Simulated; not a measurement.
## Moving the knobs of a GW run on GaP (F-43m)

A base run on GaP (F-43m), then changed inputs.

Calculated with an electronic-structure code; G0W0 on PBE, plane waves, PAW; PAW set soft_1.

This is a report of a sequence of runs, with most program output left out.

### 1. Starting point

It takes space group F-43m (No. 216, cubic). The conventional cell has a = 5.451 Å, b = 5.451 Å, c = 5.451 Å, α = 90.00°, β = 90.00°, γ = 90.00°. Nearest to Ga lie 4 P at 2.36 Å. Nearest to P lie 4 Ga at 2.36 Å. Farther neighbours are not listed.

As a file:

```cif
data_structure
_symmetry_space_group_name_H-M 'F-43m'
_symmetry_Int_Tables_number 216
_cell_length_a 5.4505
_cell_length_b 5.4505
_cell_length_c 5.4505
_cell_angle_alpha 90.000
_cell_angle_beta 90.000
_cell_angle_gamma 90.000
_cell_volume 161.92
loop_
_atom_site_label
_atom_site_type_symbol
_atom_site_symmetry_multiplicity
_atom_site_Wyckoff_symbol
_atom_site_fract_x
_atom_site_fract_y
_atom_site_fract_z
_atom_site_occupancy
Ga1 Ga 4 a 0.00000 0.00000 0.00000 1
P1 P 4 d 0.25000 0.25000 0.75000 1
```

The cell and positions come from the Crystallography Open Database and are kept as given unless a step says otherwise.

### 2. The base run: 6×6×6 mesh, 91 empty bands, screening to 100 eV, PAW set soft_1 files

G0W0 replaces the xc potential by the self-energy, built once from these orbitals. Only a window of levels is corrected, while the sums run over the empty bands that the input names. This step takes PAW set soft_1 files.

The input, input.yaml:

```yaml
crystal:
  lattice:
    - [0.0, 2.72525, 2.72525]
    - [2.72525, 0.0, 2.72525]
    - [2.72525, 2.72525, 0.0]
  atoms:
    - { symbol: Ga, position: [0.0, 0.0, 0.0] }
    - { symbol: P, position: [0.25, 0.25, 0.25] }
kpoints:
  mp_grid: { grid: [6, 6, 6] }
hamiltonian:
  xc: pbe
  pseudopotentials: { kind: paw, paw: { folder: soft_1 } }
scf:
  occupations: { method: fixed }
gw:
  n_empty_bands: 91
  ecut_chi: 100
  qp_bands: [v2, c2]
  qp_kpoints: band_edges
  screening: { model: contour_deformation }
```

Started as:

```bash
$ dft run input.yaml --threads 3 --pin off --max-ram 92160MiB --backend cuda --events-out ev --progress --plain --runs-dir out --devices 1 --max-vram 13GiB
```

Elapsed: 14 s, on 1 × NVIDIA H100 80GB HBM3 (shared by 6 runs) with 3 threads of AMD EPYC 7R13 (Zen 3), shared host; peak memory 1 GiB; 16 s of CPU time.

Numbers from this step:

| Property | Result |
| --- | --- |
| bands summed | 100 |
| RPA ε∞ on this mesh (eigenvalues) | 12.16, 12.16, 12.16 |
| plane waves in the screening matrix | 89 |
| q-points in the mesh | 216 |
| G0W0 gap on the mesh | 2.088 eV |
| k of the valence top | 0, 0, 0 |
| k of the conduction bottom | 0, -0.5, -0.5 |
| starting gap on the mesh | 1.651 eV |
| Z at the valence top | 0.7659 |
| Z at the conduction bottom | 0.7928 |
| least direct G0W0 gap on the computed points | 2.703 eV |

The gap on the mesh goes from 1.65 eV to 2.09 eV, a correction of +0.44 eV. Between the two edge states, bare exchange in place of the xc potential would open the gap by 5.43 eV, and correlation takes back 5.00 eV.

### 3. Variant: potentials

Other atomic data (norm-conserving) test the pseudisation: the cutoff goes from 420 to 1088.46 eV, with the same valence electrons.

This step: G0W0 on PBE, plane waves, norm-conserving pseudopotentials.

input.yaml: that of step 2 with these lines changed.

```diff
@@ -12,3 +12,3 @@
   xc: pbe
-  pseudopotentials: { kind: paw, paw: { folder: soft_1 } }
+  pseudopotentials: { kind: nc }
 scf:
```

Elapsed: 17 s, on 1 × NVIDIA H100 80GB HBM3 (shared by 6 runs) with 3 threads; peak memory 1.1 GiB; 16 s of CPU time.

The G0W0 gap on the mesh is 2.082 eV.

Against the base:

| setting | base | variant |
| --- | --- | --- |
| files | PAW set soft_1 | norm-conserving |

| quantity | variant | base |
| --- | --- | --- |
| starting gap on the mesh | 1.653 | 1.651 |
| G0W0 gap on the mesh | 2.082 | 2.088 |
| least direct G0W0 gap on the computed points | 2.701 | 2.703 |
| Z at the valence top | 0.766 | 0.766 |
| Z at the conduction bottom | 0.793 | 0.793 |

### 4. Variant: potentials

This step: G0W0 on PBE, plane waves, PAW.

input.yaml: that of step 3 with these lines changed.

```diff
@@ -12,3 +12,3 @@
   xc: pbe
-  pseudopotentials: { kind: nc }
+  pseudopotentials: { kind: paw, source: dft }
 scf:
```

The job ended after 18 s (1 × NVIDIA H100 80GB HBM3 (shared by 6 runs) with 3 threads; peak memory 1.1 GiB).

The G0W0 gap on the mesh is 2.076 eV.

Against the base:

| setting | base | variant |
| --- | --- | --- |
| files | PAW set soft_1 | hard PAW |

| quantity | variant | base |
| --- | --- | --- |
| starting gap on the mesh | 1.652 | 1.651 |
| G0W0 gap on the mesh | 2.076 | 2.088 |
| least direct G0W0 gap on the computed points | 2.685 | 2.703 |
| Z at the valence top | 0.766 | 0.766 |
| Z at the conduction bottom | 0.793 | 0.793 |

### 5. Variant: frequency model

A plasmon pole stands in for the full frequency dependence of the screening; this run shows what that costs in accuracy.

This step: G0W0 on PBE, plane waves, PAW; PAW set soft_1.

input.yaml, the sections that differ from step 4:

```yaml
hamiltonian:
  xc: pbe
  pseudopotentials: { kind: paw, paw: { folder: soft_1 } }
gw:
  n_empty_bands: 91
  ecut_chi: 100
  qp_bands: [v2, c2]
  qp_kpoints: band_edges
  screening: { model: godby_needs }
# crystal, kpoints, scf: as in step 4
```

The job ended after 21 s (1 × NVIDIA H100 80GB HBM3 (shared by 6 runs) with 3 threads; peak memory 1.1 GiB; 26 s of CPU time).

The G0W0 gap on the mesh is 2.058 eV.

Against the base:

| setting | base | variant |
| --- | --- | --- |
| frequency model | contour deformation | plasmon pole |

| quantity | variant | base |
| --- | --- | --- |
| starting gap on the mesh | 1.651 | 1.651 |
| G0W0 gap on the mesh | 2.058 | 2.088 |
| least direct G0W0 gap on the computed points | 2.715 | 2.703 |
| Z at the valence top | 0.779 | 0.766 |
| Z at the conduction bottom | 0.804 | 0.793 |

### 6. Summary of results

* base: 2.09 eV, 14 s
* potentials: 2.08 eV, 17 s
* potentials: 2.08 eV, 18 s
* frequency model: 2.06 eV, 21 s

What this shows: Potentials: the gap moves by −0.01 eV (the plane-wave cutoff goes from 420 to 1088.46 eV). Potentials: the gap moves by −0.01 eV (the plane-wave cutoff goes from 420 to 1020 eV). Frequency model: the gap moves by −0.03 eV. All runs here use a coarse mesh and modest cutoffs; they test settings and are not final values. The many-body steps are scalar-relativistic: spin-orbit coupling is not in them.

[Paths, hosts, dates, memory and timing lines, banners, echoed tables and standing remarks are left out of the program output.]

[Logs are printed without paths, hosts, clocks, repeated set-up lines and the standing remarks that a program may print on its own settings, such as how far it seeks lower states.]

[Runs of the session that timed out or met a known fault of the program may be left out.]

[Cells called generated may have been cut or substituted from an entry of the Crystallography Open Database or the Materials Project.]

[Hosts, paths, dates, database ids (printed as entryN), source tags and the programs' standing remarks are cut or masked in the printed files.]
